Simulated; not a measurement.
## FePt (Tetraferroplatinum): parallel and opposed starts

Aim: find out whether FePt (Tetraferroplatinum) carries moments, and which collinear order costs least.

Main program and level: unnamed code; PBEsol; plane-wave spin-polarised DFT, collinear, default PAW files, self-consistent single point.

## 1. The starting structure

It takes space group P4/mmm (No. 123, tetragonal). Conventional cell: a = 2.724 Å, b = 2.724 Å, c = 3.720 Å, α = 90.00°, β = 90.00°, γ = 90.00°. Nearest to Fe lie 8 Pt at 2.68 Å and 4 Fe at 2.72 Å. Nearest to Pt lie 8 Fe at 2.68 Å and 4 Pt at 2.72 Å. Farther neighbours are not listed.

## 2. Order 1, typed as ferro +

The first start has every moment pointing the same way.

The input, input.yaml:

```yaml
crystal:
  lattice:
    - [2.7235, 0.0, 0.0]
    - [0.0, 2.7235, 0.0]
    - [0.0, 0.0, 3.72]
  atoms:
    - { symbol: Fe, position: [0.0, 0.0, 0.0], spin: 2.8 }
    - { symbol: Pt, position: [0.5, 0.5, 0.5] }
magnetization:
  spin_polarized: true
kpoints:
  mp_grid: { grid: [12, 12, 10] }
hamiltonian:
  xc: pbesol
scf:
  occupations: { method: fermi_dirac, width: 0.1 }
  lower_state_search: "off"
checkpoint:
  write: ground.run
  compress: false
  write_wavefunctions: false
  write_every: 100000
```

Started as:

```
> dft run input.yaml --threads 4 --pin off --max-ram 8192MiB --backend cpu --events-out ev --progress --plain --runs-dir out
```

Numbers of over 12 decimals in the logs are rounded to 6 here.

What it wrote:

```text
Engine: dft, x86_64-unknown-linux-gnu
Pseudopotentials: kind: paw
Pseudopotential: Fe, paw, valence charge 16, recommended cutoff 420 eV (normal), Fe.paw
Pseudopotential: Pt, paw, valence charge 18, recommended cutoff 420 eV (normal), Pt.paw
Functional definition: PBEsol
  exchange = pbesol_x
  correlation = pbesol_c
Crystal: 2 atoms, lattice volume = 27.593 Å³
Basis set: ecut = 420 eV, 545 PW (Γ)
Bands: 23, of which v1, the nominal top of the filled ones, is band 17 counted from 1 (16 counted from 0)
Symmetry: 16 space group operations
Space group: P4/mmm (ITA 123), of the structure as read, at distance tolerance 3.0e-5 Å
Magnetic group: BNS 123.339 (UNI 999), of the structure as read, at distance tolerance 3.0e-5 Å
k-points: 168 of 1440
Non-local potential: Fe, projectors of the file, l = 0: 3, l = 1: 2, l = 2: 3, l = 3: 1
Non-local potential: Pt, projectors of the file, l = 0: 3, l = 1: 2, l = 2: 2, l = 3: 1
PAW form: soft (Blöchl's): semilocal exchange-correlation on the pseudo side does not see the compensation charge
PAW frozen core: Fe, regenerated for the run's functional, and the local potential with it (the file was generated under x = pbe(κ = 0.804, μ = 0.219515), c = pbe(β = 0.066725))
PAW frozen core: Pt, regenerated for the run's functional, and the local potential with it (the file was generated under x = pbe(κ = 0.804, μ = 0.219515), c = pbe(β = 0.066725))
PAW one-centre angular grid: Fe, 590 points (default); XC on 64 Gauss nodes
PAW one-centre angular grid: Pt, 590 points (default); XC on 64 Gauss nodes
Initial density: superposition of atomic densities (chi_scale 0.1, normalization cell)
Starting moments: Σ|m| = 2.8 μB on 1 of 2 sites
Initial wavefunctions: pseudopotential atomic-orbital guess
Functional: x = pbesol(κ = 0.804, μ = 0.123457), c = pbesol(β = 0.046)
SCF iter   1: F=—  HF=-16835.411973 eV  |F-HF|=—  |Δ(HF+E_count)|=         —  Δρ=2.02e-1 (↑9.14e-2 ↓2.02e-1)  dr2=3.28e1  dr2_m=1.57e0  M=1.630 μB ∫|m|=1.701 μB  β_m=0.30  ethr=3.10e-3  ⟨swp⟩=4.5  Hψ=28366  notcnv=0
preconditioner: auto → none  [metal: Δε(μ)=0.003 eV  Ē_g=9.353 eV  σ=0.100 eV  W_gap=0.01  n_scr=6 (ndim 8)  ℏωp=30.0 eV  f_vac=0.000  D(μ)=2.93/eV (n_scr^D=36)  sad-step TF]
SCF iter   2: F=—  HF=-16833.857530 eV  |F-HF|=—  |Δ(HF+E_count)|=    1.55e0  Δρ=1.15e-1 (↑7.41e-2 ↓1.15e-1)  dr2=6.67e0  dr2_m=2.05e-1  M=2.937 μB ∫|m|=2.967 μB  β_m=1.00  ethr=3.10e-3  ⟨swp⟩=3.0  Hψ=17988  notcnv=0  defer=47
SCF iter   3: F=—  HF=-16832.902363 eV  |F-HF|=—  |Δ(HF+E_count)|=   9.55e-1  Δρ=3.74e-2 (↑1.61e-2 ↓3.74e-2)  dr2=2.14e-1  dr2_m=1.19e-1  M=3.131 μB ∫|m|=3.213 μB  β_m=1.00  ethr=3.10e-3  ⟨swp⟩=2.7  Hψ=17267  notcnv=0  defer=40
SCF iter   4: F=—  HF=-16832.905482 eV  |F-HF|=—  |Δ(HF+E_count)|=   3.12e-3  Δρ=1.27e-2 (↑8.74e-3 ↓1.27e-2)  dr2=4.68e-2  dr2_m=7.07e-3  M=3.178 μB ∫|m|=3.282 μB  β_m=1.00  ethr=6.29e-4  ⟨swp⟩=2.0  Hψ=11549  notcnv=0  defer=46
SCF iter   5: F=—  HF=-16832.975255 eV  |F-HF|=—  |Δ(HF+E_count)|=   6.98e-2  Δρ=4.20e-3 (↑1.68e-3 ↓4.20e-3)  dr2=4.63e-3  dr2_m=1.58e-3  M=3.202 μB ∫|m|=3.317 μB  β_m=0.30  ethr=1.38e-4  ⟨swp⟩=2.8  Hψ=13213  notcnv=0  defer=46
Mixer restart at iter 5: flushing history
spin-set hold released at iteration 5 (site moments contracting): the magnetisation degrees of freedom join the quasi-Newton model from the next iteration; the mixer history was flushed
SCF iter   6: F=—  HF=-16833.022910 eV  |F-HF|=—  |Δ(HF+E_count)|=   4.77e-2  Δρ=4.46e-3 (↑4.46e-3 ↓2.22e-3)  dr2=4.20e-3  dr2_m=1.93e-3  M=3.208 μB ∫|m|=3.328 μB  β_m=0.63  ethr=1.36e-5  ⟨swp⟩=2.1  Hψ=9545  notcnv=0  defer=46
SCF iter   7: F=—  HF=-16833.180551 eV  |F-HF|=—  |Δ(HF+E_count)|=   1.58e-1  Δρ=3.91e-2 (↑1.70e-2 ↓3.91e-2)  dr2=1.02e0  dr2_m=3.99e-2  M=3.384 μB ∫|m|=3.506 μB  β_m=0.25  ethr=1.24e-5  ⟨swp⟩=2.8  Hψ=16376  notcnv=0  defer=46  recentre
SCF iter   8: F=—  HF=-16833.070342 eV  |F-HF|=—  |Δ(HF+E_count)|=   1.10e-1  Δρ=4.13e-3 (↑3.77e-3 ↓4.13e-3)  dr2=1.27e-4  dr2_m=3.90e-3  M=3.261 μB ∫|m|=3.392 μB  β_m=0.54  ethr=1.24e-5  ⟨swp⟩=2.0  Hψ=17702  notcnv=0  defer=49
SCF iter   9: F=—  HF=-16833.075119 eV  |F-HF|=—  |Δ(HF+E_count)|=   4.78e-3  Δρ=2.14e-3 (↑2.14e-3 ↓5.52e-4)  dr2=1.12e-3  dr2_m=2.43e-4  M=3.292 μB ∫|m|=3.432 μB  β_m=0.48  ethr=3.73e-7  ⟨swp⟩=2.5  Hψ=14480  notcnv=0  defer=49
SCF iter  10: F=—  HF=-16833.075005 eV  |F-HF|=—  |Δ(HF+E_count)|=   1.14e-4  Δρ=6.17e-4 (↑2.91e-4 ↓6.17e-4)  dr2=2.36e-4  dr2_m=2.27e-5  M=3.291 μB ∫|m|=3.432 μB  β_m=0.43  ethr=3.73e-7  ⟨swp⟩=2.0  Hψ=13694  notcnv=0  defer=49
SCF iter  11: F=—  HF=-16833.074986 eV  |F-HF|=—  |Δ(HF+E_count)|=   1.92e-5  Δρ=1.21e-4 (↑5.16e-5 ↓1.21e-4)  dr2=2.40e-6  dr2_m=1.49e-6  M=3.292 μB ∫|m|=3.433 μB  β_m=0.67  ethr=3.73e-7  ⟨swp⟩=2.0  Hψ=9067  notcnv=0  defer=49
SCF iter  12: F=—  HF=-16833.074992 eV  |F-HF|=—  |Δ(HF+E_count)|=   6.36e-6  Δρ=5.23e-5 (↑2.44e-5 ↓5.23e-5)  dr2=6.00e-7  dr2_m=3.27e-7  M=3.292 μB ∫|m|=3.433 μB  β_m=0.70  ethr=7.07e-9  ⟨swp⟩=2.1  Hψ=10725  notcnv=0  defer=49
iter 13 met the thresholds in force, and the SCF goes on: an eigenvalue changes by 0.91 meV, over its tolerance of 0.50 meV (output.eigenvalues, Limitations)
SCF iter  13: F=-16833.074992 eV  HF=-16833.074992 eV  |F-HF|=2.32e-8  |Δ(HF+E_count)|=   1.89e-8  Δρ=1.18e-5 (↑3.57e-6 ↓1.18e-5)  dr2=2.97e-8  dr2_m=1.18e-8  M=3.292 μB ∫|m|=3.433 μB  β_m=0.71  ethr=2.94e-10  ⟨swp⟩=1.2  Hψ=16904  notcnv=0
SCF iter  14: F=-16833.074992 eV  HF=-16833.074992 eV  |F-HF|=3.82e-10  |Δ(HF+E_count)|=   1.83e-9  Δρ=1.72e-6 (↑5.95e-7 ↓1.72e-6)  dr2=6.48e-10  dr2_m=2.67e-10  M=3.292 μB ∫|m|=3.433 μB  ethr=8.73e-11  ⟨swp⟩=1.0  Hψ=18669  notcnv=0
SCF 1 converged in 14 iterations: F = -16833.074992 eV  dr2 = 6.48e-10
  greatest PAW one-centre occupation: 1.003 electrons in one spin orbital (limit 2), on the Fe atom at site 0 (counted from 0), in its partial waves of l = 1
SCF converged after 14 iterations
an eigenvalue changed by more than its tolerance at an iteration that met the thresholds in force, so the SCF went on 1 time: the last check found none over its tolerance
Magnetization: 3.2923 μB (18.6461 up, 15.3539 down)
Absolute magnetization: 3.4339 μB (∫|ρ↑−ρ↓|, with the PAW one-centre terms)
Spin contamination: 0.0827 ħ² per cell (⟨S²⟩ above its minimum at these occupations)
Per-site moments (μB) at R_I (Å): [(2.951007, 1.104416), (0.388325, 1.104416)]
Free energy (F): -16833.074992 eV
Harris-Foulkes:  -16833.074992 eV  (|F-HF|=3.82e-10)
Internal energy: -16833.026736 eV  (E = F + TS)
E sigma→0 (E₀):  -16833.050864 eV
Entropy (-TS):   -0.048257 eV (-24.128 meV/atom)
Fermi energy:    20.392366 eV
--- Per-component energies (eV) ---
  E_band       = -371.965523
  E_kinetic    = 984.142006
  E_local      = -3649.725172  (includes V_loc(G=0)·N_el)
  E_nonlocal   = 426.238904
  E_hartree    = 1455.491040
  E_xc         = -376.554072
  E_vxc        = -452.620721  (∫ρ·V_xc dr)
  E_paw        = -10652.912212  (= ΣΔE_a)
  E_vpaw       = -590.982945  (= ΣTr[D̂ρ^β])
  E_aug_tail   = 0.001027  (compensation charges beyond the density's cutoff)
  E_ewald      = -5020.174440
  E_core_change = 0.466183  (= ΣΔE_core)
  E_smearing   = -0.048257  (= −TS)
  E_closure    = -0.000000  (closes the sum)
  Σ components = -16833.074992   (vs F -16833.074992, Δ=0.00e0)
```

Run time: 2.6 s. Hardware: 4 threads of AMD EPYC 9R14 (Zen 4), shared host; peak memory 0.52 GiB; 9.2 s of CPU time.

Site moment by atom:

```
atom  site moment (μB)
 Fe1              2.95
 Pt2              0.39
```

The run ends ferromagnetic, with moments up to 2.95 μB.

## 3. Start 2: antiferro q=(1/2,1/2,1/2) +−

Wavevectors q are in fractions of the reciprocal vectors of the first cell as typed.

Now an order with opposed moments, at the same cutoff and smearing.

The cell is doubled to 4 atoms to hold this order.

input.yaml, the sections that differ from step 2:

```yaml
crystal:
  lattice:
    - [5.447, 0.0, 0.0]
    - [2.7235, 2.7235, 0.0]
    - [2.7235, 0.0, 3.72]
  atoms:
    - { symbol: Fe, position: [0.0, 0.0, 0.0], spin: 2.8 }
    - { symbol: Fe, position: [0.5, 0.0, 0.0], spin: -2.8 }
    - { symbol: Pt, position: [0.75, 0.5, 0.5] }
    - { symbol: Pt, position: [0.25, 0.5, 0.5] }
kpoints:
  mp_grid: { grid: [12, 12, 12] }
# magnetization, hamiltonian, scf, checkpoint: as in step 2
```

What it wrote:

```text
[...]
Crystal: 4 atoms, lattice volume = 55.186 Å³
Basis set: ecut = 420 eV, 1081 PW (Γ)
Bands: 45, of which v1, the nominal top of the filled ones, is band 34 counted from 1 (33 counted from 0)
Symmetry: 16 space group operations
[...]
k-points: 163 of 1728
[...]
Starting moments: Σ|m| = 5.6 μB on 2 of 4 sites
Starting magnetic order: antiferromagnet; a translation exchanges its spin sublattices: spin-degenerate at every k-point
[...]
SCF iter   1: F=—  HF=-33670.766179 eV  |F-HF|=—  |Δ(HF+E_count)|=         —  Δρ=1.59e-1 (↑1.59e-1 ↓1.59e-1)  dr2=6.73e1  dr2_m=3.28e0  M=0.000 μB ∫|m|=3.166 μB  β_m=0.30  ethr=3.10e-3  ⟨swp⟩=5.4  Hψ=23821  notcnv=0  defer=137
[...]
spin=Collinear: Kerker preconditioning applied to the charge; magnetization (m = ρ↑ − ρ↓) channel mixes plain (no charge-response kernel on spin).
SCF iter   2: F=—  HF=-33668.129200 eV  |F-HF|=—  |Δ(HF+E_count)|=    2.64e0  Δρ=1.06e-1 (↑1.06e-1 ↓1.06e-1)  dr2=1.69e1  dr2_m=4.43e-1  M=0.000 μB ∫|m|=5.659 μB  β_m=1.00  ethr=3.10e-3  ⟨swp⟩=3.0  Hψ=15960  notcnv=0  defer=293
[...]
SCF iter  21: F=-33666.071338 eV  HF=-33666.071338 eV  |F-HF|=4.90e-9  |Δ(HF+E_count)|=   2.40e-9  Δρ=1.72e-6 (↑1.72e-6 ↓1.72e-6)  dr2=5.69e-9  dr2_m=2.23e-10  M=0.000 μB ∫|m|=6.115 μB  ethr=6.90e-11  ⟨swp⟩=1.0  Hψ=17348  notcnv=0
SCF 1 converged in 21 iterations: F = -33666.071338 eV  dr2 = 5.69e-9
[...]
SCF converged after 21 iterations
[...]
Magnetization: 0.0000 μB (34.0000 up, 34.0000 down)
Absolute magnetization: 6.1320 μB (∫|ρ↑−ρ↓|, with the PAW one-centre terms)
[...]
Per-site moments (μB) at R_I (Å): [(2.904824, 1.104416), (-2.904824, 1.104416), (-7.480287337131101e-17, 1.104416), (7.480287337131102e-17, 1.104416)]
Free energy (F): -33666.071338 eV
[...]
Internal energy: -33665.931240 eV  (E = F + TS)
E sigma→0 (E₀):  -33666.001289 eV
Entropy (-TS):   -0.140097 eV (-35.024 meV/atom)
Fermi energy:    20.653254 eV
[...]
```

It took 5.9 s on 4 threads; peak memory 0.82 GiB.

Site moment by atom:

```
atom  site moment (μB)
 Fe1              2.90
 Fe2             -2.90
 Pt3              0.00
 Pt4              0.00
```

The run ends antiferromagnetic, with moments up to 2.90 μB, 19.7 meV an atom above the first run in free energy.

## 4. Order 3, typed as antiferro q=(0,1/2,1/2) +−

The density is converged from the given moments; the state reached depends on that start.

This order needs a doubled cell of 4 atoms.

This run holds the same structure in another cell (a 5.447 → 2.724 Å, b 3.852 → 5.447 Å, α 65.3 → 53.8°, β 53.8 → 90.0°, γ 45.0 → 90.0°).

input.yaml, the sections that differ from step 3:

```yaml
crystal:
  lattice:
    - [2.7235, 0.0, 0.0]
    - [0.0, 5.447, 0.0]
    - [0.0, 2.7235, 3.72]
  atoms:
    - { symbol: Fe, position: [0.0, 0.0, 0.0], spin: 2.8 }
    - { symbol: Fe, position: [0.0, 0.5, 0.0], spin: -2.8 }
    - { symbol: Pt, position: [0.5, 0.0, 0.5] }
    - { symbol: Pt, position: [0.5, 0.5, 0.5] }
kpoints:
  mp_grid: { grid: [12, 9, 9] }
# magnetization, hamiltonian, scf, checkpoint: as in step 3
```

What it wrote:

```text
[...]
Crystal: 4 atoms, lattice volume = 55.186 Å³
Basis set: ecut = 420 eV, 1081 PW (Γ)
Bands: 45, of which v1, the nominal top of the filled ones, is band 34 counted from 1 (33 counted from 0)
Symmetry: 8 space group operations
[...]
k-points: 175 of 972
[...]
Starting moments: Σ|m| = 5.6 μB on 2 of 4 sites
[...]
Absolute magnetization: 6.0895 μB (∫|ρ↑−ρ↓|, with the PAW one-centre terms)
[...]
Per-site moments (μB) at R_I (Å): [(2.900231, 1.104416), (-2.900231, 1.104416), (-1.9749954206650416e-16, 1.104416), (1.9749954206650416e-16, 1.104416)]
Free energy (F): -33665.784245 eV
[...]
Internal energy: -33665.621731 eV  (E = F + TS)
E sigma→0 (E₀):  -33665.702988 eV
Entropy (-TS):   -0.162514 eV (-40.629 meV/atom)
Fermi energy:    20.511595 eV
[...]
[key lines of the parts left out:]
SCF converged after 17 iterations
Magnetization: 0.0000 μB (34.0000 up, 34.0000 down)
```

Wall time 5 s (4 threads); peak memory 0.83 GiB; 19 s of CPU time.

Site moment by atom:

```
atom  site moment (μB)
 Fe1              2.90
 Fe2             -2.90
 Pt3              0.00
 Pt4              0.00
```

The run ends antiferromagnetic, with moments up to 2.90 μB, 91.4 meV an atom above the first run in free energy.

[end of part 1 of 2]

[Logs and program files are shortened in this print: banners, set-up blocks, solver, clock and traceback lines can be left out without a mark of their own.]

[Logs are printed without paths, hosts, clocks, repeated set-up lines and the standing remarks that a program may print on its own settings, such as how far it seeks lower states.]

[Hosts, paths, dates, database ids (printed as entryN), source tags and the programs' standing remarks are cut or masked in the printed files.]

[Where a cell is said to come from a database of computed structures, the database is the Materials Project.]
